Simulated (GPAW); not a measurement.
# Local fields in the dielectric function of CdWO4 (P2/c)

Wanted: the dielectric function of CdWO4 (P2/c), with cost.

Program: GPAW 26.7.0. Level of theory: LDA and many-body steps on it, plane waves. Results are calculated unless marked as measured.

**The experiments to reproduce.**

- ε∞ 4.46 ± 0.01: xx component, along a; generalized infrared ellipsometry; 300 K; bulk crystal (polished single crystals, (001) and (010) cuts) (“Anisotropy, phonon modes, and lattice anharmonicity from dielectric function tensor analysis of monoclinic cadmium tungstate”, 2017, arxiv:1701.00813).

Report form: the programs' logs are mostly left out.

**1. Set-up**

The structure is monoclinic, space group P2/c (No. 13). The conventional cell has a = 5.040 Å, b = 5.870 Å, c = 5.084 Å, α = 90.00°, β = 91.48°, γ = 90.00°. Nearest to Cd lie 6 O at 2.20 to 2.43 Å. W has 6 O at 1.78 to 2.15 Å nearest. Nearest to O lie 2 W at 1.92 to 2.15 Å and 1 Cd at 2.20 Å. Nearest to O lie 1 W at 1.78 Å and 2 Cd at 2.28 to 2.43 Å. Farther neighbours and most contacts between anions are not listed.

As a file:

```cif
data_structure
_symmetry_space_group_name_H-M 'P 1'
_symmetry_Int_Tables_number 1
_cell_length_a 5.0400
_cell_length_b 5.8701
_cell_length_c 5.0841
_cell_angle_alpha 90.000
_cell_angle_beta 91.476
_cell_angle_gamma 90.000
_cell_volume 150.36
loop_
_atom_site_label
_atom_site_type_symbol
_atom_site_fract_x
_atom_site_fract_y
_atom_site_fract_z
_atom_site_occupancy
Cd1 Cd 0.50000 0.69729 0.25000 1
Cd2 Cd 0.50000 0.30271 0.75000 1
W3 W 0.00000 0.17855 0.25000 1
W4 W 0.00000 0.82145 0.75000 1
O5 O 0.20180 0.09550 0.95040 1
O6 O 0.79820 0.09550 0.54960 1
O7 O 0.79820 0.90450 0.04960 1
O8 O 0.20180 0.90450 0.45040 1
O9 O 0.24200 0.37030 0.38390 1
O10 O 0.75800 0.37030 0.11610 1
O11 O 0.75800 0.62970 0.61610 1
O12 O 0.24200 0.62970 0.88390 1
```

The cell and positions come from the Crystallography Open Database and are kept as given unless a step says otherwise. Spin-orbit coupling is left out unless a step names it.

**2. Empty states on the mesh, 6×4×6 mesh, 199 bands**

This step: GPAW 26.7.0; DFT, LDA, plane waves, PAW.

The sums over transitions need many empty states on a uniform mesh; this step solves for them.

The input, run.py:

```python
import json
import numpy as np
from gpaw.mpi import world
from gpaw import GPAW

calc = GPAW('gs.gpw').fixed_density(kpts={'size': (6, 4, 6), 'gamma': True},
    nbands=232,
    convergence={'bands': 199},
    update_fermi_level=True,
    txt='nscf.txt')
calc.write('full.gpw', mode='all')
res = {}
kpts = calc.get_ibz_k_points()
res['kpts'] = kpts
res['eigenvalues'] = [calc.get_eigenvalues(kpt=k) for k in range(len(kpts))]
res['n_electrons'] = calc.get_number_of_electrons()

if world.rank == 0:
    with open('result.json', 'w') as f:
        json.dump(res, f, default=lambda x: x.tolist())
```

Launch:

```
$ mpirun -n 8 gpaw python run.py
```

It took 5.3 min on 8 MPI ranks of Intel Xeon 6975P-C (Granite Rapids), shared host; peak memory 4.1 GiB.

This step gave:

```
gap                                                           : 2.930 eV
k of the valence top                                          : 0.1667, 0.5, 0.5
k of the conduction bottom                                    : 0, 0.5, 0.1667
least direct gap                                              : 2.955 eV
k points computed                                             : 76
lowest point of the top converged band, above the valence top : 52.1633 eV
```

On this mesh the gap is 2.930 eV.

**3. RPA response**

The response function is computed on a frequency grid, with local fields up to the given cutoff.

This step: linear response, RPA, on LDA, plane waves, PAW.

The input, run.py:

```python
import json
import numpy as np
from gpaw.mpi import world
from gpaw.response.df import DielectricFunction

df = DielectricFunction('full.gpw',
    ecut=50,
    nbands=199,
    eta=0.2,
    frequencies={'type': 'nonlinear', 'domega0': 0.05, 'omega2': 10.0},
    intraband=False,
    txt='df.txt')
res = {'optical': {}, 'eels': []}
for d in 'xyz':
    y0, y = df.get_dielectric_function(direction=d, xc='RPA', filename=None)
    res['optical'][d] = [y0.real, y0.imag, y.real, y.imag]
res['w'] = df.get_frequencies()
for q_c in [[0.1666666667, 0, 0], [0.5, 0, 0], [0.8333333333, 0, 0], [1.1666666667, 0, 0]]:
    res['eels'].append(df.get_eels_spectrum(q_c=q_c, xc='RPA', filename=None))

if world.rank == 0:
    with open('result.json', 'w') as f:
        json.dump(res, f, default=lambda x: x.tolist())
```

Launch:

```
$ mpirun -n 8 gpaw python run.py
```

It took 4 min on 8 MPI ranks; peak memory 6 GiB; 30 min of CPU time.

Numbers from this step:

| Item | Value |
| --- | --- |
| ε at zero frequency | 4.628 |
| the same without local fields | 5.314 |

The static value is 4.63.

The ε₂ has structure finer than the step of the table below, so its rows give means over 2.5 eV, whole bins alone (the curve runs from 0 to 39.8 eV). Peaks (eV: height): xx, no local fields 4.60: 8.77; xx, local fields 5.00: 4.66; yy, no local fields 4.40: 5.48; yy, local fields 6.00: 3.84; zz, no local fields 5.20: 6.87.

RPA, broadening 0.2 eV. ε₂ against photon energy; means over each step:

```csv
photon energy (eV),"xx, no local fields","xx, local fields","yy, no local fields","yy, local fields","zz, no local fields","zz, local fields"
2.5,0.819,0.463,0.489,0.320,0.600,0.549
5.0,6.14,3.82,4.46,3.26,5.23,4.27
7.5,3.39,3.71,3.37,3.19,3.54,3.60
10.0,3.21,2.92,3.36,3.20,3.12,3.16
12.5,2.02,2.03,2.15,2.17,1.98,1.87
15.0,1.72,1.54,1.83,1.64,1.80,1.57
17.5,1.35,1.19,1.41,1.26,1.55,1.36
20.0,1.13,0.946,1.18,0.975,1.24,1.04
22.5,0.878,0.828,0.840,0.768,0.821,0.813
25.0,0.643,0.656,0.685,0.669,0.607,0.604
27.5,0.569,0.575,0.573,0.559,0.498,0.470
30.0,0.482,0.475,0.464,0.432,0.491,0.452
32.5,0.457,0.396,0.416,0.350,0.454,0.393
35.0,0.378,0.318,0.396,0.325,0.362,0.312
37.5,0.332,0.305,0.342,0.321,0.334,0.300
```

Optical limit, local fields. Table of loss function by energy loss; read off at these points:

| energy loss (eV) | xx | yy | zz |
| --- | --- | --- | --- |
| 0.0 | 0 | 0 | 0 |
| 1.0 | 0.00176 | 0.00166 | 0.00179 |
| 2.0 | 0.00423 | 0.00390 | 0.00426 |
| 3.0 | 0.0145 | 0.00981 | 0.0117 |
| 4.0 | 0.0509 | 0.0502 | 0.0584 |
| 5.0 | 0.112 | 0.109 | 0.109 |
| 6.0 | 0.144 | 0.150 | 0.174 |
| 7.0 | 0.187 | 0.181 | 0.186 |
| 8.0 | 0.224 | 0.190 | 0.197 |
| 9.0 | 0.266 | 0.222 | 0.223 |
| 10.0 | 0.300 | 0.242 | 0.309 |
| 11.0 | 0.340 | 0.337 | 0.406 |
| 12.0 | 0.419 | 0.386 | 0.479 |
| 13.0 | 0.534 | 0.523 | 0.493 |
| 14.0 | 0.544 | 0.517 | 0.549 |
| 15.0 | 0.552 | 0.513 | 0.508 |
| 16.0 | 0.619 | 0.588 | 0.565 |
| 17.0 | 0.682 | 0.694 | 0.620 |
| 18.0 | 0.760 | 0.724 | 0.675 |
| 19.0 | 0.779 | 0.814 | 0.818 |
| 20.0 | 0.786 | 0.776 | 0.761 |
| 21.0 | 0.775 | 0.914 | 0.861 |
| 22.0 | 0.813 | 0.889 | 0.928 |
| 23.0 | 0.810 | 0.856 | 1.01 |
| 23.8 | 0.908 | 0.862 | 1.00 |
| 24.0 | 0.892 | 0.871 | 1.01 |
| 24.4 | 0.877 | 0.866 | 1.03 |
| 25.0 | 0.882 | 0.815 | 0.986 |
| 26.0 | 0.801 | 0.840 | 0.974 |
| 26.8 | 0.836 | 0.933 | 0.884 |
| 27.0 | 0.847 | 0.921 | 0.841 |
| 28.0 | 0.827 | 0.844 | 0.737 |
| 29.0 | 0.789 | 0.838 | 0.705 |
| 30.0 | 0.766 | 0.755 | 0.699 |
| 31.0 | 0.724 | 0.687 | 0.694 |
| 32.0 | 0.686 | 0.629 | 0.662 |
| 33.0 | 0.650 | 0.557 | 0.645 |
| 34.0 | 0.580 | 0.496 | 0.581 |
| 35.0 | 0.519 | 0.469 | 0.514 |
| 36.0 | 0.460 | 0.462 | 0.444 |
| 37.0 | 0.448 | 0.462 | 0.438 |
| 38.0 | 0.433 | 0.444 | 0.441 |
| 39.0 | 0.418 | 0.417 | 0.397 |

RPA, local fields; q along the first reciprocal vector. -Im 1/eps(q) against energy loss; read off at these points:

| energy loss (eV) | q = 0.208 1/A | q = 0.624 1/A | q = 1.039 1/A | q = 1.455 1/A |
| --- | --- | --- | --- | --- |
| 0.00 | 0 | 0 | 0 | 0 |
| 2.50 | 0.00580 | 0.00408 | 0.00288 | 0.00199 |
| 5.00 | 0.0939 | 0.0635 | 0.0373 | 0.0239 |
| 7.50 | 0.192 | 0.139 | 0.0893 | 0.0646 |
| 10.00 | 0.275 | 0.227 | 0.152 | 0.103 |
| 12.50 | 0.445 | 0.389 | 0.283 | 0.198 |
| 15.00 | 0.540 | 0.521 | 0.449 | 0.307 |
| 17.50 | 0.689 | 0.644 | 0.557 | 0.433 |
| 20.00 | 0.743 | 0.640 | 0.510 | 0.393 |
| 22.50 | 0.736 | 0.642 | 0.508 | 0.388 |
| 24.00 | 0.834 | 0.737 | 0.576 | 0.440 |
| 25.00 | 0.811 | 0.708 | 0.587 | 0.448 |
| 26.80 | 0.818 | 0.807 | 0.654 | 0.503 |
| 27.50 | 0.801 | 0.780 | 0.655 | 0.489 |
| 30.00 | 0.775 | 0.740 | 0.642 | 0.532 |
| 32.00 | 0.749 | 0.774 | 0.724 | 0.594 |
| 32.50 | 0.733 | 0.761 | 0.703 | 0.592 |
| 34.20 | 0.637 | 0.631 | 0.656 | 0.637 |
| 35.00 | 0.584 | 0.581 | 0.604 | 0.597 |
| 37.50 | 0.511 | 0.557 | 0.596 | 0.608 |

**4. ALDA response**

This step: linear response, ALDA, on LDA, plane waves, PAW.

run.py: that of step 3 with these lines changed.

```diff
@@ -14,7 +14,7 @@
 for d in 'xyz':
-    y0, y = df.get_dielectric_function(direction=d, xc='RPA', filename=None)
+    y0, y = df.get_dielectric_function(direction=d, xc='ALDA', filename=None)
     res['optical'][d] = [y0.real, y0.imag, y.real, y.imag]
 res['w'] = df.get_frequencies()
-for q_c in [[0.1666666667, 0, 0], [0.5, 0, 0], [0.8333333333, 0, 0], [1.1666666667, 0, 0]]:
-    res['eels'].append(df.get_eels_spectrum(q_c=q_c, xc='RPA', filename=None))
+for q_c in [[0.8333333333, 0, 0]]:
+    res['eels'].append(df.get_eels_spectrum(q_c=q_c, xc='ALDA', filename=None))
```

Launch:

```
$ mpirun -n 8 gpaw python run.py
```

Run time: 2 min. Hardware: 8 MPI ranks; peak memory 6.1 GiB.

Numbers from this step:

```yaml
eps_at_zero_frequency: 4.701
the_same_without_local_fields: 5.314
```

The static value is 4.70.

The ε₂ has structure finer than the step of the table below, so its rows give means over 2 eV, whole bins alone (the curve runs from 0 to 39.8 eV). Peaks (eV: height): xx, no local fields 4.6: 8.77; xx, local fields 5.0: 4.82; yy, no local fields 4.4: 5.48; yy, local fields 5.8: 3.91, 10.2: 3.59; zz, no local fields 5.2: 6.87.

ALDA, broadening 0.2 eV. ε₂ against photon energy; means over each step:

```
photon energy (eV)  xx, no local fields  xx, local fields  yy, no local fields  yy, local fields  zz, no local fields  zz, local fields
                 2                0.246             0.157                0.154             0.110                0.182             0.164
                 4                 5.27              2.69                 3.32              2.20                 3.69              3.16
                 6                 4.56              4.18                 4.05              3.50                 4.71              4.22
                 8                 3.29              3.47                 3.30              3.20                 3.62              3.63
                10                 3.24              2.97                 3.47              3.34                 3.13              3.24
                12                 2.24              2.30                 2.30              2.45                 2.04              2.02
                14                 1.73              1.68                 1.86              1.77                 1.84              1.69
                16                 1.62              1.48                 1.70              1.60                 1.76              1.60
                18                 1.27              1.17                 1.34              1.23                 1.48              1.35
                20                 1.15              1.02                 1.21              1.05                 1.26              1.12
                22                0.912             0.882                0.877             0.819                0.879             0.887
                24                0.740             0.745                0.721             0.708                0.673             0.676
                26                0.599             0.628                0.658             0.661                0.547             0.543
                28                0.551             0.558                0.547             0.538                0.495             0.477
                30                0.481             0.482                0.463             0.439                0.493             0.467
                32                0.464             0.424                0.424             0.378                0.468             0.426
                34                0.414             0.361                0.403             0.349                0.398             0.362
                36                0.354             0.326                0.381             0.353                0.343             0.316
                38                0.322             0.318                0.327             0.325                0.325             0.311
```

**5. RPA response, local-field cutoff (6×4×6 mesh, 199 bands, screening to 15 eV, broadening 0.2 eV)**

This step: linear response, RPA, on LDA, plane waves, PAW.

run.py: that of step 4 with these lines changed.

```diff
@@ -6,3 +6,3 @@
 df = DielectricFunction('full.gpw',
-    ecut=50,
+    ecut=15,
     nbands=199,
@@ -14,3 +14,3 @@
 for d in 'xyz':
-    y0, y = df.get_dielectric_function(direction=d, xc='ALDA', filename=None)
+    y0, y = df.get_dielectric_function(direction=d, xc='RPA', filename=None)
     res['optical'][d] = [y0.real, y0.imag, y.real, y.imag]
@@ -18,3 +18,3 @@
 for q_c in [[0.8333333333, 0, 0]]:
-    res['eels'].append(df.get_eels_spectrum(q_c=q_c, xc='ALDA', filename=None))
+    res['eels'].append(df.get_eels_spectrum(q_c=q_c, xc='RPA', filename=None))
```

Launch:

```
$ mpirun -n 8 gpaw python run.py
```

Elapsed: 1.8 min, on 8 MPI ranks; peak memory 4.8 GiB; 13 min of CPU time.

Numbers from this step:

```
ε at zero frequency           : 4.817
the same without local fields : 5.314
```

The static value is 4.82.

The ε₂ has structure finer than the step of the table below, so its rows give means over 2.5 eV, whole bins alone (the curve runs from 0 to 39.8 eV). Peaks (eV: height): xx, no local fields 4.60: 8.77; xx, local fields 4.80: 4.93; yy, no local fields 4.40: 5.48; yy, local fields 5.80: 4.15, 10.20: 3.79; zz, no local fields 5.20: 6.87.

RPA, broadening 0.2 eV. The ε₂ by photon energy; means over each step:

```csv
photon energy (eV),"xx, no local fields","xx, local fields","yy, no local fields","yy, local fields","zz, no local fields","zz, local fields"
2.5,0.819,0.486,0.489,0.353,0.600,0.578
5.0,6.14,3.97,4.46,3.55,5.23,4.44
7.5,3.39,3.63,3.37,3.39,3.54,3.58
10.0,3.21,3.06,3.36,3.43,3.12,3.28
12.5,2.02,2.21,2.15,2.28,1.98,2.04
15.0,1.72,1.80,1.83,1.83,1.80,1.79
17.5,1.35,1.32,1.41,1.36,1.55,1.54
20.0,1.13,1.08,1.18,1.09,1.24,1.19
22.5,0.878,0.846,0.840,0.789,0.821,0.824
25.0,0.643,0.647,0.685,0.677,0.607,0.616
27.5,0.569,0.578,0.573,0.574,0.498,0.503
30.0,0.482,0.488,0.464,0.451,0.491,0.489
32.5,0.457,0.441,0.416,0.393,0.454,0.450
35.0,0.378,0.369,0.396,0.378,0.362,0.360
37.5,0.332,0.333,0.342,0.340,0.334,0.338
```

**6. RPA response, fewer bands (6×4×6 mesh, 55 bands, screening to 50 eV, broadening 0.2 eV)**

run.py: that of step 5 with these lines changed.

```diff
@@ -6,4 +6,4 @@
 df = DielectricFunction('full.gpw',
-    ecut=15,
-    nbands=199,
+    ecut=50,
+    nbands=55,
     eta=0.2,
@@ -17,3 +17,3 @@
 res['w'] = df.get_frequencies()
-for q_c in [[0.8333333333, 0, 0]]:
+for q_c in []:
     res['eels'].append(df.get_eels_spectrum(q_c=q_c, xc='RPA', filename=None))
```

Launch:

```
$ mpirun -n 8 gpaw python run.py
```

Wall time 13 s (8 MPI ranks); peak memory 4.6 GiB.

Numbers from this step:

```
ε at zero frequency           : 2.665
the same without local fields : 3.187
```

**7. RPA response, scissors (6×4×6 mesh, 199 bands, screening to 50 eV, broadening 0.2 eV)**

run.py: that of step 6 with these lines changed.

```diff
@@ -7,3 +7,3 @@
     ecut=50,
-    nbands=55,
+    nbands=199,
     eta=0.2,
@@ -11,2 +11,3 @@
     intraband=False,
+    eshift=0.5,
     txt='df.txt')
```

Launch:

```
$ mpirun -n 8 gpaw python run.py
```

Run time: 68 s. Hardware: 8 MPI ranks; peak memory 5.7 GiB; 8.3 min of CPU time.

Numbers from this step:

```yaml
eps_at_zero_frequency: 4.400
the_same_without_local_fields: 5.015
```

The static value is 4.40.

**8. RPA response, no empty band (6×4×6 mesh, 50 bands, screening to 30 eV, broadening 0.2 eV)**

run.py: that of step 7 with these lines changed.

```diff
@@ -6,4 +6,4 @@
 df = DielectricFunction('full.gpw',
-    ecut=50,
-    nbands=199,
+    ecut=30,
+    nbands=50,
     eta=0.2,
@@ -11,3 +11,2 @@
     intraband=False,
-    eshift=0.5,
     txt='df.txt')
```

Launch:

```
$ mpirun -n 8 gpaw python run.py
```

The job ended after 8.5 s (8 MPI ranks; peak memory 3.8 GiB; 61 s of CPU time).

Numbers from this step:

| Quantity | Value |
| --- | --- |
| ε at zero frequency | 1 |
| the same without local fields | 1 |

The run ended normally, though the input holds a fault or crude settings.

The fault put into this input: no empty band.

**9. The runs together**

Times are wall times on 8 MPI ranks of Intel Xeon 6975P-C (Granite Rapids), shared host, good to a factor of about two.

| run | ε(0) | without local fields | time |
| --- | --- | --- | --- |
| RPA response | 4.63 | 5.31 | 4 min |
| ALDA response | 4.70 | 5.31 | 2 min |
| RPA response, local-field cutoff (6×4×6 mesh, 199 bands, screening to 15 eV, broadening 0.2 eV) | 4.82 | 5.31 | 1.8 min |
| RPA response, fewer bands (6×4×6 mesh, 55 bands, screening to 50 eV, broadening 0.2 eV) | 2.66 | 3.19 | 13 s |
| RPA response, scissors (6×4×6 mesh, 199 bands, screening to 50 eV, broadening 0.2 eV) | 4.40 | 5.01 | 68 s |

**10. What came out**

| Item | Value |
| --- | --- |
| RPA response | ε(0) 4.63 |
| ALDA response | ε(0) 4.70 |
| RPA response, local-field cutoff (6×4×6 mesh, 199 bands, screening to 15 eV, broadening 0.2 eV) | ε(0) 4.82 |
| RPA response, fewer bands (6×4×6 mesh, 55 bands, screening to 50 eV, broadening 0.2 eV) | ε(0) 2.66 |
| RPA response, scissors (6×4×6 mesh, 199 bands, screening to 50 eV, broadening 0.2 eV) | ε(0) 4.40 |

In the optical limit the electronic ε(0) is 4.63, against 5.31 without local fields. ALDA response: ε(0) = 4.70. RPA response, local-field cutoff (6×4×6 mesh, 199 bands, screening to 15 eV, broadening 0.2 eV): ε(0) = 4.82. RPA response, fewer bands (6×4×6 mesh, 55 bands, screening to 50 eV, broadening 0.2 eV): ε(0) = 2.66. RPA response, scissors (6×4×6 mesh, 199 bands, screening to 50 eV, broadening 0.2 eV): ε(0) = 4.40. Measured: 4.46 ± 0.01 (xx component, along a, 2017). ε(0) converges slowly with a Γ-centred mesh, and this one is not shown settled. Unless a shift is named, the levels are those of the density functional, and only a kernel with a long-range part can bind an exciton.

[Paths, hosts, dates, memory and timing lines, banners, echoed tables and standing remarks are left out of the program output.]

[Logs are printed without paths, hosts, clocks, repeated set-up lines and the standing remarks that a program may print on its own settings, such as how far it seeks lower states.]

[Runs of the session that timed out or met a known fault of the program may be left out.]

[Hosts, paths, dates, database ids (printed as entryN), source tags and the programs' standing remarks are cut or masked in the printed files.]
